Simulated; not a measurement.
# AlNi (Pm-3m): in-plane stress against strain, fitted and tested on a withheld row

The database entry behind the starting cell differs from later determinations by our own check (about 0.2 % short), so it need not match the best structure at ambient conditions.

System: AlNi (Pm-3m), 1 Al and 1 Ni in the cell. From the study “AlNi (Pm-3m): modes against biaxial strain in the (111) plane”.

Method: DFT LDA, scalar-relativistic, plane waves, PAW; PAW set soft_1. Settings shared by all rows: cutoff 420 eV. The runs are without spin polarisation, although the cell has an odd electron count. The PAW files were made for PBE; the program adapts parts of them to the functional of the run, but their partial waves stay those of PBE, an approximation that was not tested in this session. Only the zone centre was solved, so an instability at another wavevector cannot show here.

Stress is positive in compression; energies are extrapolated to zero smearing, and E0 is that at rest; the edges not held and the atoms are relaxed in each cell; all runs use 16×16×16 k points and Methfessel-Paxton smearing of 0.2 eV.

The table, with one value held back:

```csv
strain (%),in-plane stress (GPa)
-4,?
-3,13.62
-2,8.76
-1,4.21
0,0.00
1,-3.90
2,-7.50
3,-10.84
4,-13.88
```

Q: Choose a law, fit it, and give the withheld in-plane stress (strain = -4 %).

**Law.** Hooke's law makes the stress proportional to the strain at first, and higher-order elasticity bends the line, so a cubic is fitted; stress is positive in compression. In symbols, σ = c0 + c1 x + c2 x² + c3 x³, x in %, with in-plane stress in GPa.

**Fit.** Least squares on 8 rows gives c0 = 0.0027706, c1 = -4.0568, c2 = 0.15475 and c3 = -0.002096.

| strain (%) | computed | fit | computed − fit |
| --- | --- | --- | --- |
| -3 | 13.62 | 13.623 | -0.003 |
| -2 | 8.76 | 8.752 | 0.008 |
| -1 | 4.21 | 4.216 | -0.006 |
| 0 | 0.00 | 0.003 | -0.003 |
| 1 | -3.90 | -3.901 | 0.001 |
| 2 | -7.50 | -7.509 | 0.009 |
| 3 | -10.84 | -10.831 | -0.009 |
| 4 | -13.88 | -13.883 | 0.003 |

The slope at zero strain gives a biaxial modulus of −100 c1 = 406 GPa in the (111) plane.

**Prediction.** At strain = -4 % the law predicts 18.840 GPa. The computed value is 18.72 GPa, 0.120 below the prediction (0.6 % of it). The row lies beyond the fitted rows, so this is an extrapolation. The miss is 21 times the rms residual of the fit, 0.006.

Measured cost of this study's runs, whether or not they are used above (LDA, AlNi, 2 atoms, cutoff 420 eV), all on 4 threads of Arm Neoverse V2, shared host:

| run | k-mesh | runs | wall time |
| --- | --- | --- | --- |
| cell relaxation | 8×8×8 | 1 | 1.1 s |
| cell relaxation | 14×14×14 | 1 | 2.4 s |
| cell relaxation | 16×16×16 | 9 | 2.7 to 10 s each |
| DFPT phonons | 16×16×16 | 9 | 7.7 to 20 s each |

[Logs are printed without paths, hosts, clocks, repeated set-up lines and the standing remarks that a program may print on its own settings, such as how far it seeks lower states.]

[Hosts, paths, dates, database ids (printed as entryN), source tags and the programs' standing remarks are cut or masked in the printed files.]
